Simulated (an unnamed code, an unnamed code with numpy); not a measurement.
# SnO: photoexcited carriers and the lattice, part 2 of 2

What does a dense electron–hole plasma do to the lattice of SnO? The cell was relaxed beforehand at this level; its volume lies 8.6 % under that of the starting entry.

unnamed code; DFT PBEsol, scalar-relativistic, plane waves, PAW.

So far. Step 3 (Ground state, excited electrons 0 e/cell): At this level the gap is 1.24 eV on the k-mesh of the self-consistent run, which can miss the band edges. The relaxed cell has a, b, c = 3.318, 5.716, 3.875 Å (conventional setting).

## Step 4: Phonons, excited electrons 0 e/cell

Small displacements give forces, and their differences give the force constants; the supercell sets the range that they can have.

The input, input.yaml:

```yaml
crystal:
  lattice:
    - [3.3180500015, 0.0, 0.0]
    - [0.0, 5.7157562414, 0.0]
    - [0.0, 0.0, 3.8748879545]
  atoms:
    - { symbol: Sn, position: [0.0, 0.2336430498, 0.5271000477] }
    - { symbol: Sn, position: [0.5, 0.7663569502, 0.0271000477] }
    - { symbol: O, position: [0.0, 0.8850127579, 0.7229009523] }
    - { symbol: O, position: [0.5, 0.1149872421, 0.2229009523] }
kpoints:
  mp_grid: { grid: [10, 6, 10] }
hamiltonian:
  xc: pbesol
scf:
  occupations: { method: fermi_dirac, width: 0.05 }
  n_extra_bands: 10
output:
  eigenvalues: true
phonons:
  method: fd
  supercell: [1, 1, 1]
```

The run is started by

```bash
> dft run input.yaml --threads 4 --pin off --max-ram 8192MiB --backend cpu --events-out ev --progress --plain --runs-dir out
```

Numbers of over 12 decimals in the logs are rounded to 6 here.

The log of the run:

```text
[...]
Crystal: 4 atoms, lattice volume = 73.488 Å³
Basis set: ecut = 420 eV, 1433 PW (Γ), exchange–correlation on 48×80×54 points (8 copies of the dense FFT grid, shifted against one another)
Bands: 30, of which v1, the nominal top of the filled ones, is band 20 counted from 1 (19 counted from 0)
Symmetry: 4 space group operations
k-points: 144 of 600 (time reversal used)
[...]
SCF iter   1: F=—  HF=-13021.077791 eV  |F-HF|=—  |Δ(HF+E_count)|=         —  Δρ=1.49e-2  dr2=1.57e-1  ethr=1.77e-3  ⟨swp⟩=6.3  Hψ=20746  notcnv=0  defer=103
[...]
SCF iter   9: F=-13021.044029 eV  HF=-13021.044029 eV  |F-HF|=0.00e0  |Δ(HF+E_count)|=  2.53e-10  Δρ=1.50e-7  dr2=8.35e-12  ethr=1.00e-12  ⟨swp⟩=9.7  Hψ=21751  notcnv=0
SCF 1 converged in 9 iterations: F = -13021.044029 eV  dr2 = 8.35e-12
[...]
Symmetry: 2 space group operations
k-points: 192 of 600 (time reversal used)
[...]
SCF iter   7: F=-13021.043990 eV  HF=-13021.043990 eV  |F-HF|=3.64e-12  |Δ(HF+E_count)|=  1.46e-11  Δρ=9.21e-8  dr2=5.30e-12  ethr=1.00e-12  ⟨swp⟩=5.0  Hψ=22676  notcnv=0
SCF 2 converged in 7 iterations: F = -13021.043990 eV  dr2 = 5.30e-12
[...]
SCF iter   8: F=-13021.043988 eV  HF=-13021.043988 eV  |F-HF|=0.00e0  |Δ(HF+E_count)|=  1.82e-12  Δρ=2.76e-10  dr2=3.33e-17  ethr=1.00e-12  ⟨swp⟩=2.1  Hψ=13157  notcnv=0
SCF 3 converged in 8 iterations: F = -13021.043988 eV  dr2 = 3.33e-17
Symmetry: 1 space group operations
k-points: 304 of 600 (time reversal used)
[...]
SCF iter   7: F=-13021.044010 eV  HF=-13021.044010 eV  |F-HF|=1.82e-12  |Δ(HF+E_count)|=  7.28e-12  Δρ=6.14e-8  dr2=2.42e-12  ethr=1.00e-12  ⟨swp⟩=6.0  Hψ=32408  notcnv=0
SCF 4 converged in 7 iterations: F = -13021.044010 eV  dr2 = 2.42e-12
[...]
SCF iter   8: F=-13021.044009 eV  HF=-13021.044009 eV  |F-HF|=3.64e-12  |Δ(HF+E_count)|=    0.00e0  Δρ=1.66e-10  dr2=8.96e-18  ethr=1.00e-12  ⟨swp⟩=2.1  Hψ=20833  notcnv=0
SCF 5 converged in 8 iterations: F = -13021.044009 eV  dr2 = 8.96e-18
[...]
SCF iter   7: F=-13021.043999 eV  HF=-13021.043999 eV  |F-HF|=3.64e-12  |Δ(HF+E_count)|=  5.46e-12  Δρ=3.01e-8  dr2=3.44e-13  ethr=1.00e-12  ⟨swp⟩=5.1  Hψ=19598  notcnv=0
SCF 6 converged in 7 iterations: F = -13021.043999 eV  dr2 = 3.44e-13
[...]
SCF iter   8: F=-13021.044000 eV  HF=-13021.044000 eV  |F-HF|=3.64e-12  |Δ(HF+E_count)|=  1.82e-12  Δρ=3.74e-10  dr2=6.46e-17  ethr=1.00e-12  ⟨swp⟩=2.1  Hψ=13104  notcnv=0
SCF 7 converged in 8 iterations: F = -13021.044000 eV  dr2 = 6.46e-17
[...]
SCF iter   7: F=-13021.044006 eV  HF=-13021.044006 eV  |F-HF|=7.28e-12  |Δ(HF+E_count)|=  1.09e-11  Δρ=5.05e-8  dr2=8.66e-13  ethr=1.00e-12  ⟨swp⟩=5.1  Hψ=31070  notcnv=0
SCF 8 converged in 7 iterations: F = -13021.044006 eV  dr2 = 8.66e-13
[...]
SCF iter   8: F=-13021.044007 eV  HF=-13021.044007 eV  |F-HF|=7.28e-12  |Δ(HF+E_count)|=  1.09e-11  Δρ=5.98e-10  dr2=7.74e-17  ethr=1.00e-12  ⟨swp⟩=2.1  Hψ=20867  notcnv=0
SCF 9 converged in 8 iterations: F = -13021.044007 eV  dr2 = 7.74e-17
SCF converged after 9 iterations
Free energy (F): -13021.044029 eV
[...]
Internal energy: -13021.044029 eV  (E = F + TS)
E sigma→0 (E₀):  -13021.044029 eV
Entropy (-TS):   -0.000000 eV (-0.000 meV/atom)
Fermi energy:    8.968631 eV
[...]
--- Forces (eV/Å), atoms counted from 1 ---
  atom   1  Sn     0.00000000     0.00048993     0.00011356
  atom   2  Sn     0.00000000    -0.00048993     0.00011356
  atom   3  O      0.00000000    -0.00020468    -0.00011331
  atom   4  O      0.00000000     0.00020468    -0.00011331
  max |Σ_I F_I| component: 4.98e-7 eV/Å
--- Band table (eV; the first three rows and the last of 144) ---
  k-point 0: bands = [... 16 lower, 4.5263, 5.6111, 6.0962, 8.3417, 11.5493, 11.6350, 14.6358, 14.6375, ... 6 higher]
  k-point 1: bands = [... 16 lower, 4.5920, 5.5902, 6.2433, 8.1971, 11.4878, 11.6253, 14.1292, 14.6541, ... 6 higher]
  k-point 2: bands = [... 16 lower, 4.7591, 5.5249, 6.5334, 7.7966, 11.1775, 11.7787, 13.2595, 14.6894, ... 6 higher]
  k-point 143: bands = [... 16 lower, 4.4964, 4.4964, 7.8575, 7.8575, 10.7131, 10.7131, 12.5070, 12.5070, ... 6 higher]
--- Phonons: 8 displaced members + reference (amplitude 0.0025 Å, Σ member SCF iterations 60) ---
  symmetry images taken by strict's conditions (phonons.symmetry_images: auto; settled by no image being taken that strict refuses)
  ASR residual: 3.686e-4 → 0.000e0 eV/Å²; symmetrization residual: 1.883e-4 eV/Å²
  largest component of a force at the reference: 4.9e-4 eV/Å
  ASR residual per site (eV/Å²): 3.69e-4 3.69e-4 9.88e-5 9.88e-5
  Γ frequencies (cm⁻¹): 0.00 0.00 0.00 97.92 126.33 155.36 239.91 322.33 324.93 408.72 468.66 479.49
  density of states and harmonic sums: on the 19×11×16 q-mesh, interpolated from the force constants of a 1×1×1 supercell (no non-analytic term)
  largest difference from the sums on the solved wave vectors: F 5.55e-1 eV, S 8.13e-4 and C_V 2.58e-4 eV/K
  zero-point energy: 0.177295 eV/cell   skipped modes (ω ≤ 0): 18, of them read as no rigid motion or as one in doubt: 15 (8.971e-3 modes/cell left out, lowest 0.00 cm⁻¹)   left out of the sums: 8.22e-4 of the cell's modes: C_V's classical limit lies that fraction below 3 k_B per atom; for a crystal, a wire or a layer, F and S can be off by more, and a phonons.interpolated_qmesh denser along its periods is the remedy for the sampling
```

The job ended after 84 s (4 threads of Arm Neoverse V2, shared host; peak memory 0.96 GiB; 5.5 min of CPU time).

Numbers from this step:

| Item | Value |
| --- | --- |
| point group | mm2 |

## Step 5: Self-consistent run, excited carriers

Changes to input.yaml since step 4:

```diff
@@ -15,8 +15,8 @@
 scf:
-  occupations: { method: fermi_dirac, width: 0.05 }
+  occupations: { method: fermi_dirac, width: 0.05, conduction_electrons: 0.04 }
   n_extra_bands: 10
 output:
+  forces: true
+  stress: true
   eigenvalues: true
-phonons:
-  method: fd
-  supercell: [1, 1, 1]
+  populations: true
```

The log of the run:

```text
[...]
Crystal: 4 atoms, lattice volume = 73.488 Å³
Basis set: ecut = 420 eV, 1433 PW (Γ), exchange–correlation on 48×80×54 points (8 copies of the dense FFT grid, shifted against one another)
Bands: 31, of which v1, the nominal top of the filled ones, is band 20 counted from 1 (19 counted from 0)
Symmetry: 4 space group operations
[...]
k-points: 144 of 600 (time reversal used)
[...]
k-point 2: bands = [... 16 lower, 4.7481, 5.5122, 6.5208, 7.7855, 11.1699, 11.7715, 13.2525, 14.6840, ... 7 higher]
  k-point 143: bands = [... 16 lower, 4.4881, 4.4881, 7.8467, 7.8467, 10.7061, 10.7061, 12.5023, 12.5023, ... 7 higher]
--- Löwdin populations: 4 sites ---
  site symbol       q [e]
     0     Sn     13.1788
     1     Sn     13.1788
     2      O      6.7458
     3      O      6.7458
  spilling = 0.003773 (of n_electrons = 40.000000)
[key lines of the parts left out:]
SCF converged after 10 iterations
Free energy (F): -13020.985910 eV
Fermi energy:    9.012948 (holes 8.172388, electrons 9.853507) eV
P = ⅓ Tr σ = -0.0752 GPa (-0.752 kbar)
```

It took 10 s on 4 threads; peak memory 0.59 GiB; 40 s of CPU time.

## Step 6: Phonons, excited electrons 0.04 e/cell

Changes to input.yaml since step 5:

```diff
@@ -18,5 +18,5 @@
 output:
-  forces: true
-  stress: true
   eigenvalues: true
-  populations: true
+phonons:
+  method: fd
+  supercell: [1, 1, 1]
```

The log of the run:

```text
[...]
Crystal: 4 atoms, lattice volume = 73.488 Å³
Basis set: ecut = 420 eV, 1433 PW (Γ), exchange–correlation on 48×80×54 points (8 copies of the dense FFT grid, shifted against one another)
Bands: 31, of which v1, the nominal top of the filled ones, is band 20 counted from 1 (19 counted from 0)
Symmetry: 4 space group operations
k-points: 144 of 600 (time reversal used)
[...]
k-point 2: bands = [... 16 lower, 4.7481, 5.5121, 6.5208, 7.7855, 11.1699, 11.7715, 13.2525, 14.6840, ... 7 higher]
  k-point 143: bands = [... 16 lower, 4.4881, 4.4881, 7.8467, 7.8467, 10.7061, 10.7061, 12.5023, 12.5023, ... 7 higher]
[...]
ASR residual: 2.346e-4 → 0.000e0 eV/Å²; symmetrization residual: 1.343e-4 eV/Å²
  largest component of a force at the reference: 3.0e-2 eV/Å
  ASR residual per site (eV/Å²): 2.35e-4 2.35e-4 1.27e-4 1.27e-4
[...]
[key lines of the parts left out:]
SCF converged after 13 iterations
Free energy (F): -13020.985910 eV
Fermi energy:    9.012936 (holes 8.172374, electrons 9.853498) eV
```

Elapsed: 87 s, on 4 threads; peak memory 0.96 GiB.

## Step 7: Self-consistent run, excited carriers

input.yaml, the sections that differ from step 6:

```yaml
scf:
  occupations: { method: fermi_dirac, width: 0.05, conduction_electrons: 0.16 }
  n_extra_bands: 10
output:
  forces: true
  stress: true
  eigenvalues: true
  populations: true
# crystal, kpoints, hamiltonian: as in step 6
# phonons: removed
```

The log of the run:

```text
[...]
Crystal: 4 atoms, lattice volume = 73.488 Å³
Basis set: ecut = 420 eV, 1433 PW (Γ), exchange–correlation on 48×80×54 points (8 copies of the dense FFT grid, shifted against one another)
Bands: 31, of which v1, the nominal top of the filled ones, is band 20 counted from 1 (19 counted from 0)
Symmetry: 4 space group operations
[...]
k-points: 144 of 600 (time reversal used)
[...]
k-point 2: bands = [... 16 lower, 4.7211, 5.4787, 6.4885, 7.7541, 11.1517, 11.7523, 13.2351, 14.6685, ... 7 higher]
  k-point 143: bands = [... 16 lower, 4.4664, 4.4664, 7.8174, 7.8174, 10.6855, 10.6855, 12.4871, 12.4871, ... 7 higher]
--- Löwdin populations: 4 sites ---
  site symbol       q [e]
     0     Sn     13.1815
     1     Sn     13.1815
     2      O      6.7418
     3      O      6.7418
  spilling = 0.003839 (of n_electrons = 40.000000)
[key lines of the parts left out:]
SCF converged after 10 iterations
Free energy (F): -13020.752042 eV
Fermi energy:    9.026718 (holes 7.954375, electrons 10.099062) eV
P = ⅓ Tr σ = -0.1715 GPa (-1.715 kbar)
```

It took 10 s on 4 threads; peak memory 0.59 GiB; 41 s of CPU time.

The largest force, 0.12 eV/Å, shows that the atoms would still move at this level, mesh and basis.

## Step 8: Phonons, excited electrons 0.16 e/cell

Changes to input.yaml since step 7:

```diff
@@ -18,5 +18,5 @@
 output:
-  forces: true
-  stress: true
   eigenvalues: true
-  populations: true
+phonons:
+  method: fd
+  supercell: [1, 1, 1]
```

The log of the run:

```text
[...]
Crystal: 4 atoms, lattice volume = 73.488 Å³
Basis set: ecut = 420 eV, 1433 PW (Γ), exchange–correlation on 48×80×54 points (8 copies of the dense FFT grid, shifted against one another)
Bands: 31, of which v1, the nominal top of the filled ones, is band 20 counted from 1 (19 counted from 0)
Symmetry: 4 space group operations
k-points: 144 of 600 (time reversal used)
[...]
k-point 2: bands = [... 16 lower, 4.7210, 5.4787, 6.4885, 7.7541, 11.1518, 11.7523, 13.2351, 14.6685, ... 7 higher]
  k-point 143: bands = [... 16 lower, 4.4664, 4.4664, 7.8174, 7.8174, 10.6855, 10.6855, 12.4871, 12.4871, ... 7 higher]
[...]
ASR residual: 2.391e-4 → 0.000e0 eV/Å²; symmetrization residual: 3.691e-4 eV/Å²
  largest component of a force at the reference: 1.2e-1 eV/Å
  ASR residual per site (eV/Å²): 1.23e-4 1.23e-4 2.39e-4 2.39e-4
[...]
[key lines of the parts left out:]
SCF converged after 13 iterations
Free energy (F): -13020.752042 eV
Fermi energy:    9.026710 (holes 7.954364, electrons 10.099055) eV
```

Run time: 87 s. Hardware: 4 threads; peak memory 0.96 GiB.

## Step 9: Self-consistent run, excited carriers

input.yaml, the sections that differ from step 8:

```yaml
scf:
  occupations: { method: fermi_dirac, width: 0.05, conduction_electrons: 0.4 }
  n_extra_bands: 10
output:
  forces: true
  stress: true
  eigenvalues: true
  populations: true
# crystal, kpoints, hamiltonian: as in step 8
# phonons: removed
```

The log of the run:

```text
[...]
Crystal: 4 atoms, lattice volume = 73.488 Å³
Basis set: ecut = 420 eV, 1433 PW (Γ), exchange–correlation on 48×80×54 points (8 copies of the dense FFT grid, shifted against one another)
Bands: 31, of which v1, the nominal top of the filled ones, is band 20 counted from 1 (19 counted from 0)
Symmetry: 4 space group operations
[...]
k-points: 144 of 600 (time reversal used)
[...]
k-point 2: bands = [... 16 lower, 4.6764, 5.4216, 6.4358, 7.7016, 11.1208, 11.7187, 13.2052, 14.6415, ... 7 higher]
  k-point 143: bands = [... 16 lower, 4.4293, 4.4293, 7.7651, 7.7651, 10.6494, 10.6494, 12.4601, 12.4601, ... 7 higher]
--- Löwdin populations: 4 sites ---
  site symbol       q [e]
     0     Sn     13.1852
     1     Sn     13.1852
     2      O      6.7347
     3      O      6.7347
  spilling = 0.004004 (of n_electrons = 40.000000)
[key lines of the parts left out:]
SCF converged after 10 iterations
Free energy (F): -13020.176369 eV
Fermi energy:    9.013364 (holes 7.710329, electrons 10.316400) eV
P = ⅓ Tr σ = -0.2147 GPa (-2.147 kbar)
```

It took 11 s on 4 threads; peak memory 0.59 GiB; 41 s of CPU time.

## Step 10: Phonons, excited electrons 0.4 e/cell

Changes to input.yaml since step 9:

```diff
@@ -18,5 +18,5 @@
 output:
-  forces: true
-  stress: true
   eigenvalues: true
-  populations: true
+phonons:
+  method: fd
+  supercell: [1, 1, 1]
```

The log of the run:

```text
[...]
Crystal: 4 atoms, lattice volume = 73.488 Å³
Basis set: ecut = 420 eV, 1433 PW (Γ), exchange–correlation on 48×80×54 points (8 copies of the dense FFT grid, shifted against one another)
Bands: 31, of which v1, the nominal top of the filled ones, is band 20 counted from 1 (19 counted from 0)
Symmetry: 4 space group operations
k-points: 144 of 600 (time reversal used)
[...]
k-point 2: bands = [... 16 lower, 4.6764, 5.4216, 6.4358, 7.7016, 11.1208, 11.7187, 13.2052, 14.6415, ... 7 higher]
  k-point 143: bands = [... 16 lower, 4.4293, 4.4293, 7.7651, 7.7651, 10.6494, 10.6494, 12.4601, 12.4601, ... 7 higher]
[...]
ASR residual: 2.845e-4 → 0.000e0 eV/Å²; symmetrization residual: 1.929e-4 eV/Å²
  largest component of a force at the reference: 2.8e-1 eV/Å
  ASR residual per site (eV/Å²): 2.84e-4 2.84e-4 2.24e-4 2.24e-4
[...]
[key lines of the parts left out:]
SCF converged after 13 iterations
Free energy (F): -13020.176369 eV
Fermi energy:    9.013360 (holes 7.710326, electrons 10.316395) eV
```

Elapsed: 90 s, on 4 threads; peak memory 0.96 GiB; 5.9 min of CPU time.

## Step 11: The series

This step: DFT PBEsol, scalar-relativistic, plane waves, PAW (unnamed code with numpy post-processing).

At the cell of the ground state; adiabatic phonons, no LO-TO term. Series, by row:

| x electrons a cell held in the conduction bands (e/cell) | carriers (cm^-3) | pressure change (GPa) | gap between the band sets (eV) | Fermi level - valence top (eV) | largest force component (eV/Å) | highest Γ mode (cm⁻¹) | lowest optical Γ mode (cm⁻¹) | lowest mode off Γ (cm⁻¹) |
| --- | --- | --- | --- | --- | --- | --- | --- | --- |
| 0 | 0 | -0.004 | 1.236 | - | 7.00e-4 | 479.5 | 97.9 | - |
| 0.04 | 5.44e20 | -0.074 | 1.246 | - | 0.03 | 473 | 96.8 | - |
| 0.16 | 2.18e21 | -0.17 | 1.268 | - | 0.121 | 461.1 | 93.3 | - |
| 0.4 | 5.44e21 | -0.213 | 1.304 | - | 0.2761 | 444.3 | 83.3 | - |

Table of frequency by x electrons a cell held in the conduction bands:

| x electrons a cell held in the conduction bands (e/cell) | highest Γ mode (cm⁻¹) | lowest optical Γ mode (cm⁻¹) |
| --- | --- | --- |
| 0.000 | 480 | 97.9 |
| 0.040 | 473 | 96.8 |
| 0.160 | 461 | 93.3 |
| 0.400 | 444 | 83.3 |

## Step 12: Results

```json
{
 "x electrons a cell held in the conduction bands (e/cell), first and last": "0 and 0.4",
 "carriers (cm^-3), first and last": "0 and 5.44e21",
 "pressure change (GPa), first and last": "-0.004 and -0.213",
 "gap between the band sets (eV), first and last": "1.236 and 1.304",
 "largest force component (eV/Å), first and last": "7.00e-4 and 0.2761",
 "highest Γ mode (cm⁻¹), first and last": "479.5 and 444.3",
 "lowest optical Γ mode (cm⁻¹), first and last": "97.9 and 83.3"
}
```

In words: With 0.4 excited electrons a cell the highest zone-centre frequency falls by 7.3 %. The highest zone-centre frequency goes from 480 to 444 cm⁻¹ at the last point. At the last point the carriers lower the mean pressure on the clamped cell by 0.2 GPa. Frequencies are ranked by size, not followed by pattern, so where modes cross a single mode can soften far more than these figures show. In the members of the series only the zone centre was solved for the phonons. The ions stay at their ground-state places. The gap column is the Kohn–Sham value and leaves out the change in screened exchange among the carriers. Electrons and holes keep separate Fermi levels, as after a light pulse and before recombination. Spin–orbit coupling is left out, which can shift and split bands of the heavier elements.

[Launcher and loader lines and one remark on files are left out of these logs.]

[Logs are printed without paths, hosts, clocks, repeated set-up lines and the standing remarks that a program may print on its own settings, such as how far it seeks lower states.]

[Hosts, paths, dates, database ids (printed as entryN), source tags and the programs' standing remarks are cut or masked in the printed files.]
